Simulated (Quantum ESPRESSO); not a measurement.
# MgO (Periclase): pressure against volume, fitted and tested on a withheld row

The database entry behind the starting cell differs from later determinations by our own check (about 0.1 % long), so it need not match the best structure at ambient conditions.

System: MgO (Periclase), 1 Mg and 1 O in the cell, space group Fm-3m. From the study “MgO (Periclase): pressure coefficients of the zone-centre modes”.

Method: DFT PBEsol, scalar-relativistic, plane waves, PseudoDojo norm-conserving pseudopotentials (Quantum ESPRESSO 7.5). Settings shared by all rows: cutoff 92 Ry, 8×8×8 k-mesh, fixed occupations, SCF threshold 1.00e-12 Ry.

Each row is one run; the cell is scaled evenly and the fractional positions agree within 0.0002.

The table, with one value held back (times on 4 MPI ranks of Arm Neoverse V2, shared host):

```
volume (Å³/atom)  pressure (GPa)   time
          8.4395           19.99  3.3 s
          8.5891           15.99  3.5 s
          8.7523           11.98  3.6 s
          8.9316            7.99  3.5 s
          9.1308               ?  3.6 s
          9.3544           -0.01  3.6 s
           9.609           -4.01  3.6 s
```

Choose a law, fit it, and give the withheld pressure (volume = 9.1308 Å³/atom).

**Law.** The bulk modulus is B = −dP/d ln V, and it changes with volume, so the pressure is fitted as a parabola in u = ln(V/8.9316). In symbols, P = c0 + c1 u + c2 u², with pressure in GPa.

**Fit.** Least squares on 6 rows gives c0 = 7.9875, c1 = -190.647 and c2 = 366.808.

```
volume (Å³/atom)          u  computed     fit  computed − fit
          8.4395  -0.056672     19.99  19.970           0.020
          8.5891  -0.039102     15.99  16.003          -0.013
          8.7523  -0.020279     11.98  12.004          -0.024
          8.9316          0      7.99   7.987           0.003
          9.3544   0.046251     -0.01  -0.045           0.035
           9.609   0.073105     -4.01  -3.989          -0.021
```

At V = 8.9316, where u = 0, the slope gives B = −dP/d ln V = 191 GPa. The fit crosses zero pressure at u = 0.046, V = 9.352 Å³/atom.

**Prediction.** At volume = 9.1308 Å³/atom, u = 0.022058, so the law predicts 3.961 GPa. The computed value is 3.99 GPa, 0.029 above the prediction. The row lies between fitted rows, so this is an interpolation. The miss is 1.3 times the rms residual of the fit, 0.022.

[Host names and launcher messages were left out of these logs when they were recorded.]

[Logs are printed without paths, hosts, clocks, repeated set-up lines and the standing remarks that a program may print on its own settings, such as how far it seeks lower states.]

[Hosts, paths, dates, database ids (printed as entryN), source tags and the programs' standing remarks are cut or masked in the printed files.]
